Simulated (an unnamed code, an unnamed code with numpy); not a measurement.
Entries from a set of simulations; values are calculated unless marked as measured.

```
! title: Rb2Te: band edges, effective masses and transport
! method: DFT LDA, scalar-relativistic, plane waves, PAW
! program: the unnamed code and the unnamed code with numpy post-processing
! settings of one run: cutoff 420 eV, 6×6×6 k-mesh, fixed occupations, PAW set soft 2
! cost: 6 runs, 11 s in all on 1 × NVIDIA GB200 with 16 threads of Arm Neoverse V2, shared host (the runs of this entry)
! notes: Semilocal functionals usually give gaps that are too small, and light masses that are too light along with them. Spin–orbit coupling is left out, which can shift and split bands of the heavier elements.
! gap: 1.807 eV, indirect
! valence-band maximum: k = (0, -0.5, -0.5)
! conduction-band minimum: k = (0, 0, 0)
! electron masses (mₑ): 0.277, 0.277, 0.277
! hole valleys: 3
! hole masses along [100], from the top branch down (mₑ): 2.95, 2.95
! hole masses along [111], from the top branch down (mₑ): 5.01, 1.18
! Seebeck coefficient at 300 K, n-type 1e19 cm⁻³ (x, y, z): -150, -150, -150 µV/K
! Seebeck coefficient at 300 K, p-type 1e19 cm⁻³ (x, y, z): 618, 618, 618 µV/K
CELL_PARAMETERS angstrom
0.00000 4.13211 4.13211
4.13211 0.00000 4.13211
4.13211 4.13211 0.00000
ATOMIC_POSITIONS crystal
Rb 0.25000 0.25000 0.25000
Rb 0.75000 0.75000 0.75000
Te 0.00000 0.00000 0.00000
```

[Launcher and loader lines and one remark on files are left out of these logs.]

[Logs are printed without paths, hosts, clocks, repeated set-up lines and the standing remarks that a program may print on its own settings, such as how far it seeks lower states.]

[Hosts, paths, dates, database ids (printed as entryN), source tags and the programs' standing remarks are cut or masked in the printed files.]
